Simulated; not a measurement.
Planning a GW calculation on Mg2Si (Fm-3m).

```xyz
3
Lattice="0.0000 3.1750 3.1750 3.1750 0.0000 3.1750 3.1750 3.1750 0.0000" Properties=species:S:1:pos:R:3 pbc="T T T"
Mg    1.5875    1.5875    1.5875
Mg    4.7625    4.7625    4.7625
Si    0.0000    0.0000    0.0000
```

The cell and positions come from the Crystallography Open Database and are kept as given unless a step says otherwise.

Runs so far (start PBE, PAW set soft_1 files, 4×4×4 mesh). Times are wall times on 1 × NVIDIA H100 80GB HBM3 (shared by 6 runs) with 3 threads of AMD EPYC 7R13 (Zen 3), shared host, good to a factor of about two.

```
bands summed  cutoff (eV)  gap on the mesh (eV)   time
          79           60                 0.373  9.7 s
         203          120                 0.504   16 s
```

**Question.** What should the next rung give, with 423 bands and screening to 200 eV, and where is the limit?

The error falls about as one over the bands when the cutoff rises with them. A line through the two highest rungs given predicts 0.547 eV; the run gave 0.547 eV, close to it. The two highest rungs put the limit near 0.588 eV, the pair below near 0.587 eV; their difference is a rough measure of what is unsettled in bands and cutoff; the mesh is a separate error.

Gaps are over the mesh's points; an edge off the mesh would be missed. Limits: not at the basis limit; mesh may overstate the screening; coarse k mesh.

[Paths, hosts, dates, memory and timing lines, banners, echoed tables and standing remarks are left out of the program output.]

[Logs are printed without paths, hosts, clocks, repeated set-up lines and the standing remarks that a program may print on its own settings, such as how far it seeks lower states.]

[Runs of the session that timed out or met a known fault of the program may be left out.]

[Cells called generated may have been cut or substituted from an entry of the Crystallography Open Database or the Materials Project.]

[Hosts, paths, dates, database ids (printed as entryN), source tags and the programs' standing remarks are cut or masked in the printed files.]
